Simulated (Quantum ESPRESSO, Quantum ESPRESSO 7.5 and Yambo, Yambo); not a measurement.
**TlBr (Pm-3m): Bethe-Salpeter spectra with Yambo**

Wanted: excitons and ε₂ of TlBr (Pm-3m), with cost.

Method: PBE and many-body steps on it, plane waves, in Quantum ESPRESSO 7.5 and Yambo 5.3.0.

This is a report of a sequence of runs, with most program output left out.

## 1. Set-up

It takes space group Pm-3m (No. 221, cubic). The conventional cell has a = 3.980 Å, b = 3.980 Å, c = 3.980 Å, α = 90.00°, β = 90.00°, γ = 90.00°. Nearest to Tl lie 8 Br at 3.45 Å. Nearest to Br lie 8 Tl at 3.45 Å. Farther neighbours and most contacts between anions are not listed.

The cell and positions come from the Crystallography Open Database and are kept as given unless a step says otherwise. Spin-orbit coupling is left out unless a step names it.

## 2. Empty states on the mesh, 4×4×4 mesh, 162 bands

This step: Quantum ESPRESSO 7.5; DFT, PBE, plane waves, norm-conserving pseudopotentials.

The sums over transitions need many empty states on a uniform mesh; this step solves for them.

Contents of pw.in:

```
&control
  calculation = 'nscf'
  prefix = 'x'
  outdir = 'o'
  pseudo_dir = 'pseudo'
/
&system
  ibrav = 0
  nat = 2
  ntyp = 2
  ecutwfc = 76.0
  nbnd = 162
  force_symmorphic = .true.
/
&electrons
  conv_thr = 1e-9
  electron_maxstep = 80
  diago_full_acc = .true.
  diago_thr_init = 5e-6
/
ATOMIC_SPECIES
  Tl 204.38 Tl.upf
  Br 79.904 Br.upf
CELL_PARAMETERS angstrom
  3.9800000000 0.0000000000 0.0000000000
  0.0000000000 3.9800000000 0.0000000000
  0.0000000000 0.0000000000 3.9800000000
ATOMIC_POSITIONS crystal
  Tl 0.0000000000 0.0000000000 0.0000000000
  Br 0.5000000000 0.5000000000 0.5000000000
K_POINTS automatic
  4 4 4 0 0 0
```

Started as:

```
> OMP_NUM_THREADS=1 mpirun -n 4 pw.x -nk 4 -in pw.in > pw.out
```

It took 22 s on 4 MPI ranks of Arm Neoverse V1, shared host; peak memory 0.46 GiB.

This step gave:

| Quantity | Value |
| --- | --- |
| gap | 1.864 eV |
| k of the valence top | 0, 0, -0.5 |
| k of the conduction bottom | 0, 0, -0.5 |
| least direct gap | 1.864 eV |
| k points computed | 10 |
| lowest point of the top converged band, above the valence top | 91.5119 eV |

On this mesh the gap is 1.864 eV.

The density comes from a self-consistent run that is not shown.

## 3. Conversion and set-up

This step: Yambo 5.3.0; conversion and set-up on PBE, plane waves, norm-conserving pseudopotentials.

The states are converted to the many-body program's format and the q mesh is built.

Started as:

```
> (cd o/x.save; p2y > p2y.log; mv SAVE ../..); yambo > setup.log
```

## 4. Screening and self-energy, 4×4×4 mesh, 162 bands, screening to 163.3 eV

G0W0 replaces the xc potential by the self-energy, built once from these orbitals. Only a window of levels is corrected, while the sums run over the empty bands that the input names.

This step: G0W0 on PBE, plane waves, norm-conserving pseudopotentials.

Contents of gw1.in:

```
HF_and_locXC
gw0
dyson
ppa
em1d
rim_cut
RandQpts= 1000000
RandGvec= 1 RL
EXXRLvcs= 76 Ry
VXCRLvcs= 304 Ry
Chimod= "HARTREE"
% BndsRnXp
 1 | 162 |
%
NGsBlkXp= 12 Ry
% LongDrXp
 1 | 1 | 1 |
%
% GbndRnge
 1 | 162 |
%
DysSolver= "n"
ExtendOut
PPAPntXp= 27.21138 eV
% QPkrange
 3 | 3 | 18 | 21 |
 1 | 1 | 18 | 21 |
%
```

Started as:

```
> OMP_NUM_THREADS=1 mpirun -n 4 yambo -F gw1.in -J gw1 -C gw1 > gw1.log
```

This step gave:

```
G0W0 gap on the points computed              : 3.448 eV
starting gap on the mesh                     : 1.864 eV
k of the valence top                         : 0, 0, -0.5
k of the conduction bottom                   : 0, 0, -0.5
least direct G0W0 gap on the computed points : 3.448 eV
```

The gap on the mesh goes from 1.86 eV to 3.45 eV, a correction of +1.58 eV.

The gap opens by 1.583 eV; the next steps shift the empty bands rigidly by 1.583 eV.

## 5. Empty states on the mesh, 4×4×4 mesh, 33 bands

This step: Quantum ESPRESSO 7.5; DFT, PBE, plane waves, norm-conserving pseudopotentials.

pw.in, as its differences from that of step 2:

```diff
@@ -11,3 +11,3 @@
   ecutwfc = 76.0
-  nbnd = 162
+  nbnd = 33
   force_symmorphic = .true.
```

Started as:

```
> OMP_NUM_THREADS=1 mpirun -n 4 pw.x -nk 4 -in pw.in > pw.out
```

Wall time 2.7 s (4 MPI ranks); peak memory 0.26 GiB.

This step gave:

```
gap                                                           : 1.864 eV
k of the valence top                                          : 0, 0, -0.5
k of the conduction bottom                                    : 0, 0, -0.5
least direct gap                                              : 1.864 eV
k points computed                                             : 10
lowest point of the top converged band, above the valence top : 15.94 eV
```

On this mesh the gap is 1.864 eV.

## 6. Conversion and set-up

This step: Yambo 5.3.0; conversion and set-up on PBE, plane waves, norm-conserving pseudopotentials.

Started as:

```
> (cd o/x.save; p2y > p2y.log; mv SAVE ../..); yambo > setup.log
```

## 7. Excitons

Optical absorption needs the electron-hole interaction, solved here in a basis of vertical transitions on the mesh.

This step: Bethe-Salpeter equation on PBE with a scissors shift, plane waves, norm-conserving pseudopotentials.

Contents of bse3.in:

```
optics
bss
bse
em1s
dipoles
rim_cut
RandQpts= 1000000
RandGvec= 1 RL
Chimod= "HARTREE"
BSKmod= "SEX"
BSEmod= "resonant"
BSSmod= "d"
BSENGexx= 20 Ry
BSENGBlk= 4 Ry
% BSEQptR
 1 | 1 |
%
% BSEBands
 17 | 25 |
%
% BEnRange
 0 | 6 | eV
%
% BDmRange
 0.1 | 0.1 | eV
%
BEnSteps= 121
% BLongDir
 1 | 0 | 0 |
%
% BndsRnXs
 10 | 33 |
%
NGsBlkXs= 4 Ry
% LongDrXs
 1 | 1 | 1 |
%
% KfnQP_E
 1.583 | 1.0 | 1.0 |
%
WRbsWF
FFTGvecs= 34 Ry
```

Started as:

```
> OMP_NUM_THREADS=1 mpirun -n 4 yambo -F bse3.in -J bse3 -C bse3 > bse3.log
```

Numbers from this step:

```
transitions in the window                                      : 1152
direct gap of the transition levels                            : 3.447 eV
lowest state                                                   : 3.120 eV
first strong exciton (over a fiftieth of the strongest listed) : 3.120 eV
binding of the lowest state below the direct gap               : 0.3274 eV
Coulomb term of one mesh cell                                  : 0.3953 eV
```

The binding is 0.83 times the screened Coulomb term of one mesh cell (0.40 eV), so it is not shown settled.

The lowest state lies at 3.120 eV, 0.327 eV under the direct gap.

Lines within 3 meV are set at the lowest of them, and the highest group, which the list may cut short, is left out. Exciton lines, with heights relative to the strongest:

```
position (eV)  lines merged  strength, relative
        3.120             3                  28
        3.887             3                  38
        3.921             3                 0.0
        5.142             3                 100
        5.242             1                 0.0
        5.254             6                 0.0
        5.264             2                 0.0
```

The ε₂ has structure finer than the step of the table below, so its rows give means over 0.2 eV, whole bins alone (the curve runs from 0 to 6 eV). Peaks (eV: height): BSE 3.10: 10.1, 3.90: 14.1, 5.15: 37.6; no electron-hole interaction 3.45: 7.81, 4.25: 9.62, 5.60: 19.2.

Field along x; broadening 0.1 eV; transition window only. Limits: finite bands, cutoff and mesh; no spin-orbit coupling; coarse k mesh; exciton not shown settled in the k mesh. ε₂ against photon energy; means over each step:

```
photon energy (eV)     BSE  no electron-hole interaction
               0.2  0.0525                        0.0379
               0.4  0.0578                        0.0411
               0.6  0.0641                        0.0448
               0.8  0.0716                        0.0491
               1.0  0.0808                        0.0542
               1.2  0.0921                        0.0603
               1.4   0.106                        0.0676
               1.6   0.125                        0.0768
               1.8   0.151                        0.0884
               2.0   0.187                         0.104
               2.2   0.244                         0.125
               2.4   0.344                         0.156
               2.6   0.558                         0.206
               2.8    1.22                         0.299
               3.0    5.14                         0.522
               3.2    6.80                          1.39
               3.4    2.06                          5.68
               3.6    2.34                          3.08
               3.8    8.80                          1.22
               4.0    7.51                          1.91
               4.2    2.06                          7.01
               4.4    1.44                          3.74
               4.6    1.82                          1.19
               4.8    3.69                         0.885
               5.0    15.2                          1.05
               5.2    27.6                          1.81
               5.4    9.98                          5.59
               5.6    5.77                          16.5
               5.8    9.15                          9.98
```

The program warns that the window of bands cuts a degenerate level, which breaks the symmetry of states and spectrum.

## 8. Triplet (no exchange term)

bse4.in, as its differences from bse3.in of step 7:

```diff
@@ -12,3 +12,3 @@
 BSSmod= "d"
-BSENGexx= 20 Ry
+BSENGexx= 1 RL
 BSENGBlk= 4 Ry
```

Started as:

```
> OMP_NUM_THREADS=1 mpirun -n 4 yambo -F bse4.in -J bse4,bse3_W -C bse4 > bse4.log
```

The lowest triplet lies at 3.098 eV; without spin-orbit coupling triplets are dark, so no spectrum is read.

The program warns that the window of bands cuts a degenerate level, which breaks the symmetry of states and spectrum.

## 9. Empty states on the mesh, 6×6×6 mesh, 33 bands

This step: Quantum ESPRESSO 7.5; DFT, PBE, plane waves, norm-conserving pseudopotentials.

pw.in, as its differences from that of step 5:

```diff
@@ -31,2 +31,2 @@
 K_POINTS automatic
-  4 4 4 0 0 0
+  6 6 6 0 0 0
```

Started as:

```
> OMP_NUM_THREADS=1 mpirun -n 4 pw.x -nk 4 -in pw.in > pw.out
```

Wall time 4.1 s (4 MPI ranks); peak memory 0.26 GiB.

Numbers from this step:

```yaml
gap: 1.864 eV
k_of_the_valence_top: 0, 0, -0.5
k_of_the_conduction_bottom: 0, 0, -0.5
least_direct_gap: 1.864 eV
k_points_computed: 20
lowest_point_of_the_top_converged_band_above_the_valence_top: 15.94 eV
```

On this mesh the gap is 1.864 eV.

## 10. Conversion and set-up

This step: Yambo 5.3.0; conversion and set-up on PBE, plane waves, norm-conserving pseudopotentials.

Started as:

```
> (cd o/x.save; p2y > p2y.log; mv SAVE ../..); yambo > setup.log
```

## 11. k mesh (6×6×6)

This step: Bethe-Salpeter equation on PBE with a scissors shift, plane waves, norm-conserving pseudopotentials.

bse6.in, as its differences from bse4.in of step 8:

```diff
@@ -12,3 +12,3 @@
 BSSmod= "d"
-BSENGexx= 1 RL
+BSENGexx= 20 Ry
 BSENGBlk= 4 Ry
@@ -18,3 +18,3 @@
 % BSEBands
- 17 | 25 |
+ 17 | 24 |
 %
```

Started as:

```
> OMP_NUM_THREADS=1 mpirun -n 4 yambo -F bse6.in -J bse6 -C bse6 > bse6.log
```

This step gave:

| Property | Result |
| --- | --- |
| transitions in the window | 3240 |
| direct gap of the transition levels | 3.447 eV |
| lowest state | 3.189 eV |
| first strong exciton (over a fiftieth of the strongest listed) | 3.189 eV |
| binding of the lowest state below the direct gap | 0.2582 eV |
| Coulomb term of one mesh cell | 0.3007 eV |

The binding is 0.86 times the screened Coulomb term of one mesh cell (0.30 eV), so it is not shown settled.

The lowest state lies at 3.189 eV, 0.258 eV under the direct gap.

The window of bands is narrower than in the first exciton run, so this row is not like for like with it.

The program warns that the window of bands cuts a degenerate level, which breaks the symmetry of states and spectrum.

## 12. Triplet (no exchange term)

bse7.in, as its differences from bse6.in of step 11:

```diff
@@ -12,3 +12,3 @@
 BSSmod= "d"
-BSENGexx= 20 Ry
+BSENGexx= 1 RL
 BSENGBlk= 4 Ry
```

Started as:

```
> OMP_NUM_THREADS=1 mpirun -n 4 yambo -F bse7.in -J bse7,bse6_W -C bse7 > bse7.log
```

The lowest triplet lies at 3.181 eV; without spin-orbit coupling triplets are dark, so no spectrum is read.

The program warns that the window of bands cuts a degenerate level, which breaks the symmetry of states and spectrum.

## 13. Empty states on the mesh, 8×8×8 mesh, 33 bands

This step: Quantum ESPRESSO 7.5; DFT, PBE, plane waves, norm-conserving pseudopotentials.

pw.in, as its differences from that of step 9:

```diff
@@ -31,2 +31,2 @@
 K_POINTS automatic
-  6 6 6 0 0 0
+  8 8 8 0 0 0
```

Started as:

```
> OMP_NUM_THREADS=1 mpirun -n 4 pw.x -nk 4 -in pw.in > pw.out
```

Run time: 6.6 s. Hardware: 4 MPI ranks; peak memory 0.26 GiB.

Numbers from this step:

```
gap                                                           : 1.864 eV
k of the valence top                                          : 0, 0, -0.5
k of the conduction bottom                                    : 0, 0, -0.5
least direct gap                                              : 1.864 eV
k points computed                                             : 35
lowest point of the top converged band, above the valence top : 15.94 eV
```

On this mesh the gap is 1.864 eV.

## 14. Conversion and set-up

This step: Yambo 5.3.0; conversion and set-up on PBE, plane waves, norm-conserving pseudopotentials.

Started as:

```
> (cd o/x.save; p2y > p2y.log; mv SAVE ../..); yambo > setup.log
```

## 15. k mesh (8×8×8)

This step: Bethe-Salpeter equation on PBE with a scissors shift, plane waves, norm-conserving pseudopotentials.

bse9.in, as its differences from bse7.in of step 12:

```diff
@@ -12,3 +12,3 @@
 BSSmod= "d"
-BSENGexx= 1 RL
+BSENGexx= 20 Ry
 BSENGBlk= 4 Ry
@@ -18,3 +18,3 @@
 % BSEBands
- 17 | 24 |
+ 17 | 21 |
 %
```

Started as:

```
> OMP_NUM_THREADS=1 mpirun -n 4 yambo -F bse9.in -J bse9 -C bse9 > bse9.log
```

This step gave:

```yaml
transitions_in_the_window: 3072
direct_gap_of_the_transition_levels: 3.447 eV
lowest_state: 3.247 eV
first_strong_exciton_over_a_fiftieth_of_the_strongest_listed: 3.247 eV
binding_of_the_lowest_state_below_the_direct_gap: 0.2009 eV
coulomb_term_of_one_mesh_cell: 0.2300 eV
```

The binding is 0.87 times the screened Coulomb term of one mesh cell (0.23 eV), so it is not shown settled.

The lowest state lies at 3.247 eV, 0.201 eV under the direct gap.

The ε₂ has structure finer than the step of the table below, so its rows give means over 0.2 eV, whole bins alone (the curve runs from 0 to 6 eV). Peaks (eV: height): BSE 4.05: 7.75, 4.50: 11.9, 4.85: 8.31, 5.35: 15.7; no electron-hole interaction 4.75: 5.52.

Field along x; broadening 0.1 eV; transition window only. Limits: finite bands, cutoff and mesh; no spin-orbit coupling; exciton not shown settled in the k mesh. ε₂ against photon energy; means over each step:

```
photon energy (eV)     BSE  no electron-hole interaction
               0.2  0.0354                        0.0259
               0.4  0.0386                        0.0279
               0.6  0.0423                        0.0302
               0.8  0.0466                        0.0327
               1.0  0.0516                        0.0356
               1.2  0.0575                        0.0389
               1.4  0.0646                        0.0428
               1.6  0.0733                        0.0474
               1.8  0.0840                        0.0528
               2.0  0.0978                        0.0594
               2.2   0.116                        0.0676
               2.4   0.142                        0.0783
               2.6   0.182                        0.0929
               2.8   0.257                         0.115
               3.0   0.485                         0.156
               3.2    1.47                         0.283
               3.4    1.01                         0.844
               3.6   0.844                         0.558
               3.8    1.80                         0.395
               4.0    6.07                         0.650
               4.2    4.58                          2.03
               4.4    8.93                          1.92
               4.6    8.05                          3.11
               4.8    7.44                          4.66
               5.0    6.67                          4.38
               5.2    8.60                          4.40
               5.4    15.0                          3.95
               5.6    13.2                          5.39
               5.8    10.1                          10.2
```

The window of bands is narrower than in the first exciton run, so this row is not like for like with it.

The program warns that the window of bands cuts a degenerate level, which breaks the symmetry of states and spectrum.

## 16. Triplet (no exchange term)

bse10.in, as its differences from bse9.in of step 15:

```diff
@@ -12,3 +12,3 @@
 BSSmod= "d"
-BSENGexx= 20 Ry
+BSENGexx= 1 RL
 BSENGBlk= 4 Ry
```

Started as:

```
> OMP_NUM_THREADS=1 mpirun -n 4 yambo -F bse10.in -J bse10,bse9_W -C bse10 > bse10.log
```

The lowest triplet lies at 3.242 eV; without spin-orbit coupling triplets are dark, so no spectrum is read.

The program warns that the window of bands cuts a degenerate level, which breaks the symmetry of states and spectrum.

## 17. Empty states on the mesh, 10×10×10 mesh, 33 bands

This step: Quantum ESPRESSO 7.5; DFT, PBE, plane waves, norm-conserving pseudopotentials.

pw.in, as its differences from that of step 13:

```diff
@@ -31,2 +31,2 @@
 K_POINTS automatic
-  8 8 8 0 0 0
+  10 10 10 0 0 0
```

Started as:

```
> OMP_NUM_THREADS=1 mpirun -n 4 pw.x -nk 4 -in pw.in > pw.out
```

The job ended after 10 s (4 MPI ranks; peak memory 0.26 GiB).

This step gave:

```
gap                                                           : 1.864 eV
k of the valence top                                          : 0, 0, -0.5
k of the conduction bottom                                    : 0, 0, -0.5
least direct gap                                              : 1.864 eV
k points computed                                             : 56
lowest point of the top converged band, above the valence top : 15.94 eV
```

On this mesh the gap is 1.864 eV.

## 18. Conversion and set-up

This step: Yambo 5.3.0; conversion and set-up on PBE, plane waves, norm-conserving pseudopotentials.

Started as:

```
> (cd o/x.save; p2y > p2y.log; mv SAVE ../..); yambo > setup.log
```

(Continued in part 2 of 2.)

[Paths, hosts, dates, memory and timing lines, banners, echoed tables and standing remarks are left out of the program output.]

[Logs are printed without paths, hosts, clocks, repeated set-up lines and the standing remarks that a program may print on its own settings, such as how far it seeks lower states.]

[Runs of the session that timed out or met a known fault of the program may be left out.]

[Hosts, paths, dates, database ids (printed as entryN), source tags and the programs' standing remarks are cut or masked in the printed files.]
